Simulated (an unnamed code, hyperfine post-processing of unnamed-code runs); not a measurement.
# Reading the 7Li spectrum of LiMnPO4

Calculated values: DFT, r2SCAN, plane-wave PAW, default files (PAW set soft_2), collinear spin, scalar-relativistic (unnamed code), contact and point-dipole shifts scaled to 298 K with Θ = 0 K (a pure Curie law); spin-only moments, above the ordering temperature.

```xyz
28
Lattice="7.8285 0.0000 0.0000 0.0000 6.0219 0.0000 -3.9136 0.0000 7.7555" Properties=species:S:1:pos:R:3 pbc="T T T"
Mn    6.2822    2.9120    1.5032
Mn   -2.3672    2.9120    6.2523
Mn    2.3683    5.9229    6.2524
Mn    1.5467    5.9229    1.5031
P     6.2178    5.9215    1.9801
P     1.6111    2.9106    1.9800
P     2.3039    2.9106    5.7755
P    -2.3028    5.9215    5.7754
O     3.7001    2.9115    5.0496
O     4.1294    5.9224    5.0496
O    -0.2144    5.9224    2.7059
O     0.2149    2.9115    2.7059
O     5.4591    4.6375    2.3967
O     2.3698    1.6266    2.3966
O     1.5452    1.6266    5.3589
O    -1.5442    4.6375    5.3588
O     5.4595    1.1846    2.3940
O     2.3694    4.1956    2.3939
O     1.5456    4.1956    5.3616
O    -1.5445    1.1846    5.3615
O     6.4538    5.9186    0.4767
O     2.5401    2.9077    7.2789
O     1.3749    2.9077    0.4766
O    -2.5388    5.9186    7.2788
Li    3.9150    1.4061    3.6617
Li    3.9140    4.4169    3.6617
Li    0.0010    4.4169    4.0938
Li    0.0000    1.4061    4.0938
```

7Li MAS at 9.4 T (155.6 MHz), 60 kHz, 298 K; contact and dipolar shift alone, no orbital or quadrupolar part; lines under 1.5 % of the strongest are left out. NMR lines, with heights relative to the strongest:

```csv
position (ppm),intensity
-2193.4,2.2
-1807.7,7.6
-1421.9,21
-1036.2,37
-650.5,53
-264.8,20
120.9,56
506.7,100
892.4,87
1278.1,25
1663.8,6.0
```

**Question.** Which lines are isotropic ones rather than spinning sidebands, and which Li atoms give them?

Sidebands are spaced by 386 ppm (the spinning rate over the resonance of 155.6 MHz). An isotropic line need not be the tallest: it is the area-weighted centre of its own family of sidebands, and the one that stays put when the rate is changed. Isotropic shifts: 121 ppm for atom 25 and the 3 atoms equivalent to it (4 Mn through links of 107° (2) and 118° (2)), reduced anisotropy -1864 ppm.

Measured cost: 3.2 min on 4 threads of Arm Neoverse V1, shared host (unnamed code, SCF and fields at the nuclei, r2SCAN, spin-polarised, LiMnPO4, 28 atoms, k-mesh 3×4×3, cutoff 500 eV).

[Logs are printed without paths, hosts, clocks, repeated set-up lines and the standing remarks that a program may print on its own settings, such as how far it seeks lower states.]

[Hosts, paths, dates, database ids (printed as entryN), source tags and the programs' standing remarks are cut or masked in the printed files.]
